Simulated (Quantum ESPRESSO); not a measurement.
**MnF2 (P4_2/mnm): zone-centre phonons**

Which modes does MnF2 (P4_2/mnm) have at the zone centre?

Main program and level: Quantum ESPRESSO 7.5; DFT LDA, scalar-relativistic, plane waves, GBRV ultrasoft pseudopotentials.

### 1. Set-up

Symmetry: P4_2/mnm, No. 136, tetragonal system. The conventional cell has a = 4.874 Å, b = 4.874 Å, c = 3.311 Å, α = 90.00°, β = 90.00°, γ = 90.00°. Nearest to Mn lie 6 F at 2.10 to 2.13 Å. Nearest to F lie 3 Mn at 2.10 to 2.13 Å. Farther neighbours and most contacts between anions are not listed.

### 2. A probe with smearing

A cheap run with smearing and empty bands tells whether the crystal has a gap, which decides between fixed occupations and smearing later on.

Input file probe.in:

```
&CONTROL
  calculation = 'scf'
  prefix      = 'x'
  outdir      = './tmp'
  pseudo_dir  = './pseudo'
  tprnfor     = .true.
  tstress     = .true.
  verbosity   = 'high'
/
&SYSTEM
  ibrav                     = 0
  nat                       = 6
  ntyp                      = 2
  ecutwfc                   = 45.0
  ecutrho                   = 270.0
  occupations               = 'smearing'
  smearing                  = 'gaussian'
  degauss                   = 0.01
  nspin                     = 2
  starting_magnetization(1) = 0.267
/
&ELECTRONS
  conv_thr         = 1.0d-07
  mixing_beta      = 0.4
  electron_maxstep = 100
/
ATOMIC_SPECIES
 Mn     54.9380  Mn.upf
 F      18.9984  F.upf
CELL_PARAMETERS angstrom
     4.873800000    0.000000000    0.000000000
     0.000000000    4.873800000    0.000000000
     0.000000000    0.000000000    3.310700000
ATOMIC_POSITIONS crystal
 Mn     0.000000000   0.000000000   0.000000000
 Mn     0.500000000   0.500000000   0.500000000
 F      0.305300000   0.305300000   0.000000000
 F      0.194700000   0.805300000   0.500000000
 F      0.694700000   0.694700000   0.000000000
 F      0.805300000   0.194700000   0.500000000
K_POINTS automatic
 4 4 6 0 0 0
```

Run with:

```console
> OMP_NUM_THREADS=1 mpirun -n 8 pw.x -nk 8 -in probe.in > probe.out
```

The log of the run:

```text
[banners, grids, parts of the stress and lines that vanish by symmetry left out]
Program PWSCF v.7.5
     Message from routine setup:
     using ibrav=0 with symmetry is DISCOURAGED, use correct ibrav instead
[...]
kinetic-energy cutoff     =      45.0000  Ry
     charge density cutoff     =     270.0000  Ry
     scf convergence threshold =      1.0E-07
[...]
Exchange-correlation=  SLA  PZ   NOGX NOGC
                           (   1   1   0   0   0   0   0)
[...]
16 Sym. Ops., with inversion, found ( 8 have fractional translation)
[...]
(     0          1          0      )
                  (     0          0          1      )
[...]
(  0.0000000  1.0000000  0.0000000 )
                  (  0.0000000  0.0000000  1.0000000 )
[...]
atom   5 (R=0.178)  charge=  6.6749  magn=  0.1127
     atom   6 (R=0.178)  charge=  6.6749  magn=  0.1127
     End of self-consistent calculation
[...]
the Fermi energy is     7.3790 ev
!    total energy              =    -616.89021589 Ry
[...]
convergence has been achieved in   9 iterations
[...]
atom    1 type  1   force =     0.00000000    0.00000000    0.00000000
     atom    2 type  1   force =     0.00000000    0.00000000   -0.00000000
     atom    3 type  2   force =     0.00119924    0.00119924    0.00000000
     atom    4 type  2   force =    -0.00119924    0.00119924   -0.00000000
     atom    5 type  2   force =    -0.00119924   -0.00119924    0.00000000
     atom    6 type  2   force =     0.00119924   -0.00119924   -0.00000000
[...]
Total force =     0.003392     Total SCF correction =     0.000031
[...]
total   stress  (Ry/bohr**3)                   (kbar)     P=      -57.06
[...]
XML data file, charge density, pseudopotentials, collected wavefunctions

   JOB DONE.

[key lines of the parts left out:]
total magnetization       =    10.00 Bohr mag/cell
```

It took 9.8 s on 8 MPI ranks of Arm Neoverse V2, shared host.

Numbers from this step:

```
volume per atom   : 13.11 Å³
pressure          : -5.706 GPa
gap on the k-mesh : 0.7626 eV
site moments      : 4.163, 4.163, 0.1127, 0.1127, 0.1127, 0.1127 μB
```

A gap of 0.76 eV opens on this mesh, so the crystal is taken as an insulator; the start stands at -5.7 GPa.

### 3. Relaxing the cell and atoms

The harmonic expansion starts where the forces on the atoms vanish, and stress shifts the frequencies, so cell and atoms are relaxed with tight thresholds.

Input file relax.in:

```
&CONTROL
  calculation   = 'vc-relax'
  prefix        = 'x'
  outdir        = './tmp'
  pseudo_dir    = './pseudo'
  tprnfor       = .true.
  tstress       = .true.
  forc_conv_thr = 2.0d-05
  etot_conv_thr = 1.0d-07
  nstep         = 40
/
&SYSTEM
  ibrav                     = 0
  nat                       = 6
  ntyp                      = 2
  ecutwfc                   = 54
  ecutrho                   = 324.0
  occupations               = 'fixed'
  nbnd                      = 31
  tot_magnetization         = 10
  nspin                     = 2
  starting_magnetization(1) = 0.305
  starting_magnetization(2) = 0.017
/
&ELECTRONS
  conv_thr         = 1.0d-11
  mixing_beta      = 0.4
  electron_maxstep = 100
/
&IONS
/
&CELL
  press_conv_thr = 0.2
/
ATOMIC_SPECIES
 Mn     54.9380  Mn.upf
 F      18.9984  F.upf
CELL_PARAMETERS angstrom
     4.873800000    0.000000000    0.000000000
     0.000000000    4.873800000    0.000000000
     0.000000000    0.000000000    3.310700000
ATOMIC_POSITIONS crystal
 Mn     0.000000000   0.000000000   0.000000000
 Mn     0.500000000   0.500000000   0.500000000
 F      0.305300000   0.305300000   0.000000000
 F      0.194700000   0.805300000   0.500000000
 F      0.694700000   0.694700000   0.000000000
 F      0.805300000   0.194700000   0.500000000
K_POINTS automatic
 6 6 8 0 0 0
```

Run with:

```console
> OMP_NUM_THREADS=1 mpirun -n 8 pw.x -nk 8 -in relax.in > relax.out
```

The log of the run:

```text
[banner, memory and clock lines left out]
Program PWSCF v.7.5

 %%%%%%%%%%%%%%%%%%%%%%%%%%%%%%%%%%%%%%%%%%%%%%%%%%%%%%%%%%%%%%%%%%%%%%%%%%%%%%
     Error in routine setup (1):
     too few spin up bands
 %%%%%%%%%%%%%%%%%%%%%%%%%%%%%%%%%%%%%%%%%%%%%%%%%%%%%%%%%%%%%%%%%%%%%%%%%%%%%%

     stopping ...
```

Elapsed: 0.6 s, on 8 MPI ranks.

The program refused the input: “Error in routine setup (1): too few spin up bands”.

### 4. What came out

| Item | Value |
| --- | --- |
| last step | refused: Error in routine setup (1): too few spin up bands |

In words: The chain ended before any phonons were found, so nothing is said of the vibrations.

[Host names and launcher messages were left out of these logs when they were recorded.]

[Logs are printed without paths, hosts, clocks, repeated set-up lines and the standing remarks that a program may print on its own settings, such as how far it seeks lower states.]

[Hosts, paths, dates, database ids (printed as entryN), source tags and the programs' standing remarks are cut or masked in the printed files.]
